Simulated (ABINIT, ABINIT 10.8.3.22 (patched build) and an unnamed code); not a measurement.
**InP (F-43m): Bethe-Salpeter spectra with ABINIT**

Wanted: excitons and ε₂ of InP (F-43m), with cost.

Calculated with ABINIT 10.8.3.22 (patched build) and the unnamed code; PBE and many-body steps on it, plane waves.

The database entry behind the starting cell differs from later determinations by our own check (0.1 to 0.3 % short, probably kX units), so it need not match the best structure at ambient conditions.

### 1. The starting structure

The structure is cubic, space group F-43m (No. 216). The conventional cell has a = 5.861 Å, b = 5.861 Å, c = 5.861 Å, α = 90.00°, β = 90.00°, γ = 90.00°. Nearest to In lie 4 P at 2.54 Å. P has 4 In at 2.54 Å nearest. Farther neighbours are not listed.

The cell and positions come from the Crystallography Open Database and are kept as given unless a step says otherwise.

### 2. Empty states on the mesh, 4×4×4 mesh, 37 bands

This step: ABINIT 10.8.3.22 (patched build); DFT, PBE, plane waves, norm-conserving pseudopotentials.

The sums over transitions need many empty states on a uniform mesh; this step solves for them.

Input file run.abi:

```
acell 3*1.0 Angstrom
rprim 
  -0.000000000000 2.930500000000 2.930500000000
  2.930500000000 -0.000000000000 2.930500000000
  2.930500000000 2.930500000000 -0.000000000000
ntypat 2
znucl 49 15
natom 2
typat 1 2
xred 
  0.000000000000 0.000000000000 0.000000000000
  0.250000000000 0.250000000000 0.250000000000
pp_dirpath "pseudos"
pseudos "In.upf, P.upf"
ecut 31
ngkpt 4 4 4
nshiftk 1
shiftk 0 0 0
kptopt 1
chksymbreak 0
iscf -2
irdden 1
istwfk *1
nband 37
nbdbuf 4
tolwfr 1e-09
nstep 60
prtvol 0
indata_prefix "in"
outdata_prefix "out"
tmpdata_prefix "tmp"
```

On the command line:

```console
> abinit run.abi > log
```

Numbers of over 12 decimals in the logs are rounded to 6 here.

The log of the run:

```text
.Version 10.8.3.22 of ABINIT. v10.8.2 released Aug 2026.

 Symmetries : space group F-4 3 m (#216); Bravais cF (face-center cubic)
[... echo of the input left out ...]
== DATASET  1 ==================================================================
-   mpi_nproc: 1, omp_nthreads: -1 (-1 if OMP is not activated)

--- !DatasetInfo
iteration_state: {dtset: 1, }
dimensions: {natom: 2, nkpt: 8, mband: 37, nsppol: 1, nspinor: 1, nspden: 1, mpw: 2826, }
cutoff_energies: {ecut:  31.0, pawecutdg:  -1.0, }
[...]
0.57734    0.57734    0.57734    0.67626    0.96075    0.96075    0.96075    1.05086
   1.05086    1.05086    1.07230    1.07230    1.07263    1.07263    1.07263    1.20216
   1.38624    1.40841    1.40841    1.44822    1.44848
 prteigrs : prtvol=0 or 1, do not print more k-points.

== END DATASET(S) ==============================================================
================================================================================

 -outvars: echo values of variables after computation  --------
            nband          37
             nkpt           8
          spgroup         216
 [... the other variables as echoed above ...]

 Calculation completed.
```

Wall time 20 s (1 MPI rank of Arm Neoverse V2, shared host); peak memory 0.07 GiB.

Numbers from this step:

| Property | Result |
| --- | --- |
| gap | 0.7094 eV |
| k of the valence top | 0, 0, 0 |
| k of the conduction bottom | 0, 0, 0 |
| least direct gap | 0.7094 eV |
| k points computed | 8 |
| lowest point of the top converged band, above the valence top | 27.51 eV |

On this mesh the gap is 0.709 eV.

The density comes from a self-consistent run that is not shown.

### 3. Screening, 4×4×4 mesh, 33 bands, screening to 98 eV

The RPA dielectric matrix is built and inverted for each q.

This step: RPA screening on PBE, plane waves, norm-conserving pseudopotentials.

Changes to run.abi since step 2:

```diff
@@ -20,10 +20,11 @@
 chksymbreak 0
-iscf -2
-irdden 1
 istwfk *1
-nband 37
-nbdbuf 4
-tolwfr 1e-09
-nstep 60
-prtvol 0
+occopt 1
+irdwfk 1
+optdriver 3
+nband 33
+ecuteps 3.6
+inclvkb 2
+awtr 1
+symchi 1
 indata_prefix "in"
```

On the command line:

```console
> abinit run.abi > log
```

The log of the run:

```text
.Version 10.8.3.22 of ABINIT. v10.8.2 released Aug 2026.

 Symmetries : space group F-4 3 m (#216); Bravais cF (face-center cubic)
[... echo of the input left out ...]
== DATASET  1 ==================================================================
-   mpi_nproc: 1, omp_nthreads: -1 (-1 if OMP is not activated)

--- !DatasetInfo
iteration_state: {dtset: 1, }
dimensions: {natom: 2, nkpt: 8, mband: 33, nsppol: 1, nspinor: 1, nspden: 1, mpw: 2826, }
cutoff_energies: {ecut:  31.0, pawecutdg:  -1.0, }
[...]
--------------------------------------------------------------------------------
[... chi0 elements left out ...]
 For q-point:  0.000010 0.000020 0.000030
  dielectric constant =  42.9010
  dielectric constant without local fields =  45.4986

  Average fulfillment of the sum rule on Im[epsilon] for q-point    1 :     36.75  [%]
[... wings left out ...]
  q-point number  2        q = ( 0.250000, 0.000000, 0.000000) [r.l.u.]
--------------------------------------------------------------------------------
[... chi0 elements left out ...]
  Average fulfillment of the sum rule on Im[epsilon] for q-point    2 :     57.38  [%]

 [... 6 further q-points ...]
```

Wall time 9.6 s (1 MPI rank); peak memory 0.15 GiB.

This step gave:

| Quantity | Value |
| --- | --- |
| ε∞ with local fields, on this mesh, along the program's q direction | 42.90 |
| the same without local fields | 45.50 |
| plasma frequency | 22.21 eV |
| plane waves in the screening matrix | 113 |

Local fields lower ε∞ by 6 %. On a Γ-centred mesh this coarse the value itself is usually too large, while a short band sum pulls it down.

### 4. Self-energy, 4×4×4 mesh, 33 bands, screening to 98 eV

The self-energy is evaluated for the states that the input lists, and the levels follow from it, in one-shot runs by the linearised quasiparticle equation.

This step: G0W0 on PBE, plane waves, norm-conserving pseudopotentials.

Changes to run.abi since step 3:

```diff
@@ -23,8 +23,15 @@
 irdwfk 1
-optdriver 3
+optdriver 4
 nband 33
+gwcalctyp 0
+ecutsigx 31
+symsigma 1
+nkptgw 1
+kptgw 
+  0.0000000000 0.0000000000 0.0000000000
+bdgw 
+  7 13
 ecuteps 3.6
-inclvkb 2
-awtr 1
-symchi 1
+irdscr 1
+ppmodel 1
 indata_prefix "in"
```

On the command line:

```console
> abinit run.abi > log
```

The log of the run:

```text
.Version 10.8.3.22 of ABINIT. v10.8.2 released Aug 2026.

 Symmetries : space group F-4 3 m (#216); Bravais cF (face-center cubic)
[... echo of the input left out ...]
== DATASET  1 ==================================================================
-   mpi_nproc: 1, omp_nthreads: -1 (-1 if OMP is not activated)

--- !DatasetInfo
iteration_state: {dtset: 1, }
dimensions: {natom: 2, nkpt: 8, mband: 33, nsppol: 1, nspinor: 1, nspden: 1, mpw: 2826, }
cutoff_energies: {ecut:  31.0, pawecutdg:  -1.0, }
[...]
11   8.562 -10.216  -6.368  -3.373   0.794  -0.260  -9.839   0.377   8.938
       12   8.562 -10.216  -6.368  -3.373   0.794  -0.260  -9.839   0.377   8.938
       13   8.562 -10.216  -6.368  -3.373   0.794  -0.260  -9.839   0.377   8.938

== END DATASET(S) ==============================================================
================================================================================

 -outvars: echo values of variables after computation  --------
           etotal      0.0000000000E+00
            nband          33
             nkpt           8
          spgroup         216
 [... the other variables as echoed above ...]

 Calculation completed.
```

Run time: 3.2 s. Hardware: 1 MPI rank; peak memory 0.18 GiB.

Numbers from this step:

```yaml
g0w0_gap_on_the_points_computed: 1.033 eV
starting_gap_on_the_mesh: 0.7094 eV
k_of_the_valence_top: 0, 0, 0
k_of_the_conduction_bottom: 0, 0, 0
least_direct_g0w0_gap_on_the_computed_points: 1.033 eV
```

The gap on the mesh goes from 0.71 eV to 1.03 eV, a correction of +0.32 eV.

The gap opens by 0.324 eV; the next steps shift the empty bands rigidly by 0.324 eV.

### 5. Excitons

Light makes an electron and a hole together. The Bethe-Salpeter equation adds their screened attraction and their exchange, in a window of bands around the gap.

This step: Bethe-Salpeter equation on PBE with a scissors shift, plane waves, norm-conserving pseudopotentials.

Changes to run.abi since step 4:

```diff
@@ -23,15 +23,17 @@
 irdwfk 1
-optdriver 4
-nband 33
-gwcalctyp 0
-ecutsigx 31
-symsigma 1
-nkptgw 1
-kptgw 
-  0.0000000000 0.0000000000 0.0000000000
-bdgw 
-  7 13
+optdriver 99
+bs_calctype 1
+mbpt_sciss 0.324 eV
+bs_loband 7
+nband 13
+bs_exchange_term 1
+bs_coulomb_term 11
+bs_coupling 0
+bs_algorithm 1
+bs_freq_mesh 0 7 0.05 eV
+zcut 0.15 eV
 ecuteps 3.6
+ecutwfn 15.5
+inclvkb 2
 irdscr 1
-ppmodel 1
 indata_prefix "in"
```

On the command line:

```console
> abinit run.abi > log
```

The log of the run:

```text
.Version 10.8.3.22 of ABINIT. v10.8.2 released Aug 2026.

 Symmetries : space group F-4 3 m (#216); Bravais cF (face-center cubic)
[... echo of the input left out ...]
== DATASET  1 ==================================================================
-   mpi_nproc: 1, omp_nthreads: -1 (-1 if OMP is not activated)

--- !DatasetInfo
iteration_state: {dtset: 1, }
dimensions: {natom: 2, nkpt: 8, mband: 13, nsppol: 1, nspinor: 1, nspden: 1, mpw: 998, }
cutoff_energies: {ecut:  15.5, pawecutdg:  -1.0, }
electrons: {nelect:   1.80000000E+01, charge:   0.00000000E+00, occopt:   1.00000000E+00, tsmear:   1.00000000E-02, }

 Exciton: Calculation of dielectric properties by solving the Bethe-Salpeter equation
 in frequency domain and reciprocal space on a transitions basis set.
 Based on a program developed by L. Reining, V. Olevano, F. Sottile,
 S. Albrecht, and G. Onida. Incorporated in ABINIT by M. Giantomassi.

.Using double precision arithmetic ; gwpc =  8

[... cell and pseudopotentials left out ...]
--------------------------------------------------------------------------------

 ==== K-mesh for the wavefunctions ====
 Number of points in the irreducible wedge :     8
[... list of points left out ...]
 Together with 24 symmetry operations and time-reversal symmetry
 yields    64 points in the full Brillouin Zone.

 ==== Q-mesh for the screening function ====
 Number of points in the irreducible wedge :     8
[... list of points left out ...]
 Together with 24 symmetry operations and time-reversal symmetry
 yields    64 points in the full Brillouin Zone.

 vcoul_init : cutoff-mode = AUXILIARY_FUNCTION
 q-points for optical limit:   1
     1)      0.000010    0.000020    0.000030
 setmesh: FFT mesh size selected  =    24x   24x   24
          total number of points  =        13824

 ==== Fundamental parameters for the solution of the Bethe-Salpeter equation: ====
 Algorithm: Direct diagonalization.
 Dimension of the v, W matrices,  npweps  = 113
 Cutoff for the wavefunctions,    npwwfn  = 965
 Number of k-points in the IBZ,   nkibz   = 8
 Highest empty band included,     nband   = 13
 === Spin UP ===
 Number of resonant transitions          768
 Lowest occupied state                   7
 Highest occupied state                  9
 Lowest unoccupied state                 10
 Highest unoccupied state                13
 Minimum frequency [eV]           Emin    =   0.00
 Maximum frequency [eV]           Emax    =   7.00
 Frequency step [eV]              dE      =   0.05
 Lorentzian broadening [eV]       eta     =   0.15
 RPA L0 with KS energies and KS wavefunctions
 Scissors operator energy [eV] =          0.32
 Local fields effects (v term) included
 Excitonic effects (W term) included
 Full W_GG' included
 W is read from an external SCR file
 Resonant-only calculation (Hermitian case)

 Calculating epsilon_Macro(q-->0,w), along the following directions:
 q = (  1.017724  0.000000  0.000000) [r.l.u.]
 q = (  0.000000  1.017724  0.000000) [r.l.u.]
 q = (  0.000000  0.000000  1.017724) [r.l.u.]
 q = (  0.000000  0.881375  0.881375) [r.l.u.]
 q = (  0.881375  0.000000  0.881375) [r.l.u.]
 q = (  0.881375  0.881375  0.000000) [r.l.u.]
 Number of electrons calculated from density =   17.9243; Expected =   18.0000
 average of density, n =  0.052770
 r_s =    1.6539
 omega_plasma =   22.1590 [eV]

. Writing resonant excitonic Hamiltonian on file out_BSR; file size=   0.00 [Gb].
 Direct diagonalization of the resonant excitonic Hamiltonian, Matrix size= 768
. Using LAPACK sequential version.
 Excitonic eigenvalues in eV up to n=   32
   0.98074   0.98213   0.98269   2.53915   2.54822   2.54845   2.58630   2.59321
   2.59332   2.61485   2.61513   2.63540   2.63563   2.63589   2.63620   2.63641
   2.63669   2.63855   2.63858   2.73686   2.73726   2.75426   2.75484   2.75513
   2.75556   2.75646   2.75658   4.13029   4.13428   4.13666   4.15543   4.15722

 First excitonic eigenvalue=    0.98 [eV]
 Last  excitonic eigenvalue=   15.63 [eV]

 GW  direct gap       1.03  0.00 [eV]
 EXC direct gap       0.98  0.00 [eV]
 EXC binding energy   0.05  0.00 [eV]

 Excitonic eigenvalues up to the GW energy gap [eV]
  1 (  0.98  0.00)
  2 (  0.98  0.00)
  3 (  0.98  0.00)

 Macroscopic dielectric function:
 omega [eV] <KS_RPA_nlf>  <GW_RPA_nlf>  <BSE>
   0.0000  43.8760   0.0000  34.0976   0.0000  38.0161   0.0000
   0.0500  43.9920   0.8392  34.1424   0.2922  38.0742   0.3827
   0.1000  44.3437   1.7219  34.2778   0.5919  38.2498   0.7762
   0.1500  44.9435   2.6972  34.5066   0.9067  38.5472   1.1918
   0.2000  45.8115   3.8265  34.8341   1.2457  38.9735   1.6428
   0.2500  46.9763   5.1927  35.2676   1.6195  39.5392   2.1448
   0.3000  48.4722   6.9156  35.8174   2.0411  40.2588   2.7181
   0.3500  50.3328   9.1761  36.4969   2.5274  41.1515   3.3888
   0.4000  52.5686  12.2560  37.3236   3.1011  42.2417   4.1929
   0.4500  55.1073  16.6029  38.3196   3.7931  43.5607   5.1806

 Writing KS-RPA macroscopic dielectric function without local fields to file: out_RPA_NLF_MDF
 Writing GW-RPA macroscopic dielectric function without local fields to file: out_GW_NLF_MDF
 Writing EXC Macroscopic dielectric function to file: out_EXC_MDF

== END DATASET(S) ==============================================================
================================================================================

 -outvars: echo values of variables after computation  --------
           etotal      0.0000000000E+00
            nband          13
             nkpt           8
          spgroup         216
 [... the other variables as echoed above ...]

 Calculation completed.
```

Run time: 40 s. Hardware: 1 MPI rank; peak memory 0.09 GiB.

Numbers from this step:

| Item | Value |
| --- | --- |
| direct gap of the transition levels | 1.033 eV |
| transitions in the window | 768 |
| first strong exciton (over a fiftieth of the strongest listed) | 0.9807 eV |
| lowest state | 0.9807 eV |
| binding of the lowest state below the direct gap | 0.05226 eV |
| Coulomb term of one mesh cell | 0.06454 eV |

The binding is 0.81 times the screened Coulomb term of one mesh cell (0.06 eV), so it is not shown settled.

The lowest state lies at 0.981 eV, 0.052 eV under the direct gap.

Lines within 3 meV are set at the lowest of them, and the highest group, which the list may cut short, is left out. Lines of the exciton spectrum (strongest = 100):

| position (eV) | lines merged | oscillator strength, relative |
| --- | --- | --- |
| 0.981 | 3 | 100 |
| 2.539 | 1 | 26 |
| 2.548 | 2 | 46 |
| 2.586 | 1 | 0.0 |
| 2.593 | 2 | 0.7 |
| 2.615 | 2 | 0.3 |

Mean over the three Cartesian directions of q; broadening 0.15 eV; transition window only. Limits: finite bands, cutoff and mesh; exchange with frozen shells missing; no spin-orbit coupling; coarse k mesh; exciton not shown settled in the k mesh. The ε₂ by photon energy; read off at these points:

| photon energy (eV) | BSE | no electron-hole interaction | Kohn-Sham, no shift |
| --- | --- | --- | --- |
| 0.00 | 0 | 0 | 0 |
| 0.20 | 1.64 | 1.25 | 3.83 |
| 0.40 | 4.20 | 3.10 | 12.3 |
| 0.60 | 10.2 | 7.12 | 45.1 |
| 0.70 | 17.2 | 11.5 | 69.2 |
| 0.80 | 32.0 | 20.3 | 51.0 |
| 1.00 | 78.3 | 66.7 | 14.9 |
| 1.05 | 65.9 | 69.2 | 11.6 |
| 1.20 | 25.9 | 31.6 | 6.53 |
| 1.40 | 9.84 | 10.6 | 4.24 |
| 1.60 | 5.78 | 5.52 | 3.88 |
| 1.80 | 4.92 | 4.11 | 4.94 |
| 2.00 | 6.04 | 4.23 | 8.97 |
| 2.20 | 11.0 | 6.04 | 25.3 |
| 2.40 | 32.3 | 12.7 | 53.1 |
| 2.55 | 61.9 | 29.9 | 30.4 |
| 2.60 | 56.3 | 40.2 | 22.5 |
| 2.70 | 36.0 | 53.9 | 13.0 |
| 2.80 | 22.3 | 44.0 | 8.44 |
| 3.00 | 8.66 | 14.7 | 4.93 |
| 3.20 | 4.95 | 6.62 | 4.08 |
| 3.40 | 3.93 | 4.46 | 4.64 |
| 3.60 | 4.24 | 4.17 | 7.46 |
| 3.80 | 6.45 | 5.35 | 18.4 |
| 4.00 | 15.4 | 10.0 | 37.5 |
| 4.20 | 35.6 | 26.4 | 39.2 |
| 4.25 | 36.4 | 31.3 | 41.7 |
| 4.40 | 29.2 | 39.8 | 29.8 |
| 4.60 | 25.7 | 42.4 | 16.7 |
| 4.80 | 11.6 | 22.8 | 7.43 |
| 5.00 | 5.82 | 12.1 | 5.57 |
| 5.20 | 3.68 | 6.16 | 9.25 |
| 5.40 | 4.21 | 6.11 | 12.7 |
| 5.60 | 8.85 | 12.6 | 6.85 |
| 5.80 | 6.17 | 9.24 | 8.53 |
| 6.00 | 5.66 | 7.49 | 4.16 |
| 6.20 | 5.35 | 6.70 | 2.55 |
| 6.40 | 2.96 | 3.50 | 2.10 |
| 6.60 | 1.76 | 2.19 | 2.97 |
| 6.80 | 1.89 | 2.30 | 2.65 |

### 6. Triplet (no exchange term)

Changes to run.abi since step 5:

```diff
@@ -27,4 +27,4 @@
 bs_loband 7
-nband 13
-bs_exchange_term 1
+nband 11
+bs_exchange_term 0
 bs_coulomb_term 11
@@ -32,3 +32,3 @@
 bs_algorithm 1
-bs_freq_mesh 0 7 0.05 eV
+bs_freq_mesh 0 5 0.05 eV
 zcut 0.15 eV
```

On the command line:

```console
> abinit run.abi > log
```

The log of the run:

```text
.Version 10.8.3.22 of ABINIT. v10.8.2 released Aug 2026.

 Symmetries : space group F-4 3 m (#216); Bravais cF (face-center cubic)
[... echo of the input left out ...]
== DATASET  1 ==================================================================
-   mpi_nproc: 1, omp_nthreads: -1 (-1 if OMP is not activated)

--- !DatasetInfo
iteration_state: {dtset: 1, }
dimensions: {natom: 2, nkpt: 8, mband: 11, nsppol: 1, nspinor: 1, nspden: 1, mpw: 998, }
cutoff_energies: {ecut:  15.5, pawecutdg:  -1.0, }
electrons: {nelect:   1.80000000E+01, charge:   0.00000000E+00, occopt:   1.00000000E+00, tsmear:   1.00000000E-02, }

 Exciton: Calculation of dielectric properties by solving the Bethe-Salpeter equation
 in frequency domain and reciprocal space on a transitions basis set.
 Based on a program developed by L. Reining, V. Olevano, F. Sottile,
 S. Albrecht, and G. Onida. Incorporated in ABINIT by M. Giantomassi.

.Using double precision arithmetic ; gwpc =  8

[... cell and pseudopotentials left out ...]
--------------------------------------------------------------------------------

 ==== K-mesh for the wavefunctions ====
 Number of points in the irreducible wedge :     8
[... list of points left out ...]
 Together with 24 symmetry operations and time-reversal symmetry
 yields    64 points in the full Brillouin Zone.

 ==== Q-mesh for the screening function ====
 Number of points in the irreducible wedge :     8
[... list of points left out ...]
 Together with 24 symmetry operations and time-reversal symmetry
 yields    64 points in the full Brillouin Zone.

 vcoul_init : cutoff-mode = AUXILIARY_FUNCTION
 q-points for optical limit:   1
     1)      0.000010    0.000020    0.000030
 setmesh: FFT mesh size selected  =    24x   24x   24
[...]
q = (  0.881375  0.881375  0.000000) [r.l.u.]
 Number of electrons calculated from density =   17.9243; Expected =   18.0000
 average of density, n =  0.052770
 r_s =    1.6539
 omega_plasma =   22.1590 [eV]

. Writing resonant excitonic Hamiltonian on file out_BSR; file size=   0.00 [Gb].
 Direct diagonalization of the resonant excitonic Hamiltonian, Matrix size= 384
. Using LAPACK sequential version.
 Excitonic eigenvalues in eV up to n=   32
   0.95503   0.95639   0.95699   2.48125   2.49441   2.49494   2.57616   2.57680
   2.57742   2.59216   2.59265   2.63326   2.63333   2.63375   2.63381   2.63407
   2.63561   2.63589   2.63610   2.72940   2.72981   2.75132   2.75262   2.75282
   2.75416   2.75463   2.75490   4.07318   4.08462   4.09067   4.11042   4.11825

 First excitonic eigenvalue=    0.96 [eV]
 Last  excitonic eigenvalue=   10.81 [eV]

 GW  direct gap       1.03  0.00 [eV]
 EXC direct gap       0.96  0.00 [eV]
 EXC binding energy   0.08  0.00 [eV]

 Excitonic eigenvalues up to the GW energy gap [eV]
  1 (  0.96  0.00)
  2 (  0.96  0.00)
  3 (  0.96  0.00)

 Macroscopic dielectric function:
 omega [eV] <KS_RPA_nlf>  <GW_RPA_nlf>  <BSE>
   0.0000  42.8291   0.0000  33.1067   0.0000  38.1628   0.0000
   0.0500  42.9450   0.8387  33.1514   0.2918  38.2255   0.4155
   0.1000  43.2965   1.7209  33.2866   0.5910  38.4152   0.8432
[...]
0.4000  51.5162  12.2519  36.3281   3.0977  42.7483   4.6329
   0.4500  54.0534  16.5981  37.3229   3.7892  44.1870   5.7568

 Writing KS-RPA macroscopic dielectric function without local fields to file: out_RPA_NLF_MDF
 Writing GW-RPA macroscopic dielectric function without local fields to file: out_GW_NLF_MDF
 Writing EXC Macroscopic dielectric function to file: out_EXC_MDF

== END DATASET(S) ==============================================================
================================================================================

 -outvars: echo values of variables after computation  --------
           etotal      0.0000000000E+00
            nband          11
             nkpt           8
          spgroup         216
 [... the other variables as echoed above ...]

 Calculation completed.
```

Run time: 11 s. Hardware: 1 MPI rank; peak memory 0.09 GiB.

The lowest triplet lies at 0.955 eV; without spin-orbit coupling triplets are dark, so no spectrum is read.

(Continued in part 2 of 3.)

[Paths, hosts, dates, memory and timing lines, banners, echoed tables and standing remarks are left out of the program output.]

[Logs are printed without paths, hosts, clocks, repeated set-up lines and the standing remarks that a program may print on its own settings, such as how far it seeks lower states.]

[Runs of the session that timed out or met a known fault of the program may be left out.]

[Hosts, paths, dates, database ids (printed as entryN), source tags and the programs' standing remarks are cut or masked in the printed files.]

[G0W0 gaps are taken among the corrected bands and points alone; a level outside them can change the order at an edge.]

[Where the unnamed code stands beside ABINIT at settings called matched, ABINIT's density can come from a denser mesh and the files from another edition; pairs whose starting gaps differed by over 0.03 eV were left out, so agreement reads better than it is.]
